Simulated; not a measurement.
# Phonons of TiS2 (P-3m1) against volume, part 2 of 2

Aim: how do the optical modes of TiS2 (P-3m1) move with volume?

DFT PBE+D3(BJ), scalar-relativistic, plane waves, PAW; PAW set soft_1.

So far, highest optical mode at the zone centre (no LO-TO term) (cm⁻¹): step 4 (zone-centre response at rest) 380; step 6 (volume ratio 1.06) 364.

The database entry behind the starting cell is an old determination (1949), so it need not match the best structure at ambient conditions.

### 7. Relaxation of a member: 0.9 times the volume at rest (continued)

Step by step:

| step | energy less that of the first step (eV) | largest force component (eV/Å) | pressure (GPa) | volume (Å³) |
| --- | --- | --- | --- | --- |
| 1 | 0.0000 | 0.2610 | 7.66 | 48.62 |
| 2 | -0.0042 | 0.0351 | 6.21 | 48.62 |
| 3 | -0.0043 | 0.0010 | 6.38 | 48.62 |
| 4 | -0.0043 | 0.0005 | 6.38 | 48.62 |
| 5* | -0.0043 | 0.0005 | 6.38 | 48.62 |

Relaxation steps marked * repeat the geometry before them on a plane-wave basis chosen anew for their cell, so energy and pressure can jump there.

Forces are held to the 12 operations that the run works with; a distortion that breaks them can't arise in this run.

| conventional cell, symmetrised | before | after | change |
| --- | --- | --- | --- |
| a (Å) | 3.271 | 3.274 | +0.1 % |
| b (Å) | 3.271 | 3.274 | +0.1 % |
| c (Å) | 5.248 | 5.237 | -0.2 % |
| volume (Å³/atom) | 16.21 | 16.21 | -0.0 % |

The atoms that moved most (Å, as changes of fractional coordinates times the final cell):

| atom | dx | dy | dz | length |
| --- | --- | --- | --- | --- |
| S2 | 0.000 | 0.000 | -0.017 | 0.017 |
| S1 | 0.000 | 0.000 | 0.017 | 0.017 |

Final coordinates:

```xyz
3
Lattice="3.2740 0.0000 0.0000 -1.6370 2.8354 0.0000 0.0000 0.0000 5.2372" Properties=species:S:1:pos:R:3 pbc="T T T"
S     0.0000    1.8902    1.4413
S     1.6370    0.9451    3.7958
Ti    0.0000    0.0000    0.0000
```

This step gave:

```yaml
pressure: 6.381 GPa
volume_per_atom: 16.21 Å³
```

The largest force component left is 0.52 meV/Å, at a pressure of 6.38 GPa.

### 8. Zone-centre modes of the member: 0.9 times the volume at rest

The zone-centre modes follow for 0.9 times the volume at rest.

Input file input.yaml:

```yaml
crystal:
  lattice:
    - [3.2739968205, 0.0, 0.0]
    - [-1.6369984103, 2.8353644185, 0.0]
    - [0.0, 0.0, 5.2371519166]
  atoms:
    - { symbol: S, position: [0.3333333333, 0.6666666667, 0.2752134604] }
    - { symbol: S, position: [0.6666666667, 0.3333333333, 0.7247865396] }
    - { symbol: Ti, position: [0.0, 0.0, 0.0] }
kpoints:
  mp_grid: { grid: [15, 15, 8] }
hamiltonian:
  xc: pbe
  dispersion: d3bj
  pseudopotentials: { kind: paw, paw: { folder: soft_1 } }
scf:
  occupations: { method: methfessel_paxton, width: 0.2 }
output:
  eigenvalues: true
phonons:
  method: dfpt
```

Started as:

```
$ dft run input.yaml --threads 4 --pin off --max-ram 10240MiB --backend cpu --events-out ev --progress --plain --runs-dir out
```

The job ended after 54 s (4 threads of Intel Xeon at 2.70GHz, shared host; peak memory 1.4 GiB; 3.1 min of CPU time).

Numbers from this step:

```yaml
sum_rule_residual_before_enforcement: 6.51e-6 eV/Å²
highest_optical_mode_at_the_zone_centre_no_lo_to_term: 420.5 cm⁻¹
lowest_optical_zone_centre_mode: 214.8 cm⁻¹
```

Patterns of degenerate modes are one choice out of their space. Modes at Γ, with each element's share of the kinetic energy:

| mode | frequency (cm⁻¹) | symmetry | S % | Ti % |
| --- | --- | --- | --- | --- |
| 1 | 0.0 | acoustic | 57 | 43 |
| 2 | 0.0 | acoustic | 57 | 43 |
| 3 | 0.0 | acoustic | 57 | 43 |
| 4 | 214.8 | Eu | 43 | 57 |
| 5 | 214.8 | Eu | 43 | 57 |
| 6 | 256.1 | Eg | 100 | 0 |
| 7 | 256.1 | Eg | 100 | 0 |
| 8 | 371.8 | A1g | 100 | 0 |
| 9 | 420.5 | A2u | 43 | 57 |

Displacements in mode 4 (214.8 cm⁻¹), the largest set to 1:
```
S1   0.02 -0.75  0.00
S2   0.02 -0.75  0.00
Ti3 -0.03  1.00  0.00
```

Displacements in mode 8 (371.8 cm⁻¹), the largest set to 1:
```
S1   0.00  0.00 -1.00
S2   0.00  0.00  1.00
Ti3  0.00  0.00  0.00
```

The lowest optical mode is real, 215 cm⁻¹, and the highest lies at 420.5 cm⁻¹.

For the highest optical mode at the zone centre (no LO-TO term), step 4 gave 380 cm⁻¹; this run, with volume ratio 0.9, gives 421 cm⁻¹ (+11 %).

### 9. The series together

The members are set side by side, also those not shown above.

Each row is one cell with its response, relaxed at fixed volume as far as symmetry leaves anything free; energies are extrapolated to zero smearing, and E0 is that at rest; shape and atoms are relaxed in each cell where symmetry leaves them free; all runs use 15×15×8 k points and Methfessel-Paxton smearing of 0.2 eV. State of the crystal along the series:

| volume ratio | V (Å³/atom) | pressure (GPa) | E - E0 (meV/atom) | first cell vector (Å) | third cell vector (Å) |
| --- | --- | --- | --- | --- | --- |
| 0.9 | 16.2 | 6.381 | 31.34 | 3.274 | 5.237 |
| 0.92 | 16.57 | 4.692 | 18.89 | 3.295 | 5.287 |
| 0.94 | 16.93 | 3.226 | 9.983 | 3.314 | 5.339 |
| 0.96 | 17.29 | 1.964 | 4.15 | 3.331 | 5.396 |
| 0.98 | 17.65 | 0.8904 | 0.9636 | 3.347 | 5.457 |
| 0.99 | 17.83 | 0.4203 | 0.2296 | 3.354 | 5.489 |
| 1 | 18.01 | 0.001986 | 0 | 3.361 | 5.523 |
| 1.02 | 18.37 | -0.7047 | 0.8318 | 3.372 | 5.596 |
| 1.04 | 18.73 | -1.245 | 3.043 | 3.381 | 5.674 |
| 1.06 | 19.09 | -1.662 | 6.294 | 3.389 | 5.758 |

Each mode is tracked from rest by its pattern, and modes that stay within 0.3 cm⁻¹ of each other stand once; shape and atoms are relaxed in each cell where symmetry leaves them free; all runs use 15×15×8 k points and Methfessel-Paxton smearing of 0.2 eV. Optical modes along the series:

| V (Å³/atom) | mode 4 Eu (cm⁻¹) | mode 6 Eg (cm⁻¹) | mode 8 A1g (cm⁻¹) | mode 9 A2u (cm⁻¹) |
| --- | --- | --- | --- | --- |
| 16.2 | 214.8 | 256.1 | 371.8 | 420.5 |
| 16.57 | 205 | 253.2 | 364.7 | 411 |
| 16.93 | 195.5 | 250.4 | 358.2 | 402.2 |
| 17.29 | 186.2 | 247.8 | 352.3 | 394.3 |
| 17.65 | 177 | 245.3 | 346.9 | 387.1 |
| 17.83 | 172.4 | 244.1 | 344.3 | 383.7 |
| 18.01 | 168 | 243.1 | 341.9 | 380.4 |
| 18.37 | 159.5 | 241.1 | 337.4 | 374.1 |
| 18.73 | 152.2 | 239.6 | 333.6 | 368.6 |
| 19.09 | 146.2 | 238.3 | 330.6 | 364.4 |

From cubic fits (parabolas where under five rows exist) of ln ω and P against ln V through the rows within about 4 % of rest: γ = −d ln ω / d ln V and dω/dP = γ ω / B. Slopes at rest:

| mode | fitted frequency at rest (cm⁻¹) | Grüneisen parameter γ | dω/dP (cm⁻¹/GPa) |
| --- | --- | --- | --- |
| mode 4 Eu | 168 | 2.62 | 11.09 |
| mode 6 Eg | 243 | 0.43 | 2.61 |
| mode 8 A1g | 341.9 | 0.7 | 6.05 |
| mode 9 A2u | 380.4 | 0.86 | 8.18 |

### 10. Results

- members: 10
- highest optical mode at the zone centre (no LO-TO term), at rest: 380.4 cm⁻¹
- bulk modulus at rest: 39.8 GPa
- mode 4 Eu, γ: 2.62
- mode 6 Eg, γ: 0.43
- mode 8 A1g, γ: 0.70
- mode 9 A2u, γ: 0.86

The series spans -1.7 to 6.4 GPa, and the slope at rest gives a bulk modulus of 40 GPa. Among the modes in the table of slopes γ runs from 0.43 (mode 6 Eg) to 2.62 (mode 4 Eu). One k mesh and one cutoff serve the ground states and modes of all volumes. These are harmonic frequencies at zero temperature: anharmonic shifts, linewidths and thermal expansion are left out. With no gap, or one that is small against the smearing, the frequencies hang on the k mesh and the smearing, most of all near Kohn anomalies. A semilocal functional can close a gap that the real compound would have, so the metallic treatment may be an artefact of the level. In the phonons the program holds the C6 weights of the dispersion term fixed, leaving out their change with coordination. Only the zone centre was solved, so an instability at another wavevector cannot show here.

Calculation against experiment:

| quantity | measured | PBE+D3(BJ), PAW; PAW set soft_1 |
| --- | --- | --- |
| lattice constant a (Å) | 3.407 | 3.361 (-1.4 %) |
| lattice constant c (Å) | 5.695 | 5.523 (-3.0 %) |

Measured values from arxiv:2210.12799 (2022).

**Verdict.** The lattice constant a is off by -1.4 %: fair agreement. The lattice constant c is off by -3.0 %: a clear miss. The grades are ours: good and fair within 0.7 and 1.5 % for the lattice constant a and 0.8 and 2 % for the lattice constant c. For lattice constants the calculation has a static lattice, without zero-point motion or thermal expansion.

[Logs are printed without paths, hosts, clocks, repeated set-up lines and the standing remarks that a program may print on its own settings, such as how far it seeks lower states.]

[Hosts, paths, dates, database ids (printed as entryN), source tags and the programs' standing remarks are cut or masked in the printed files.]
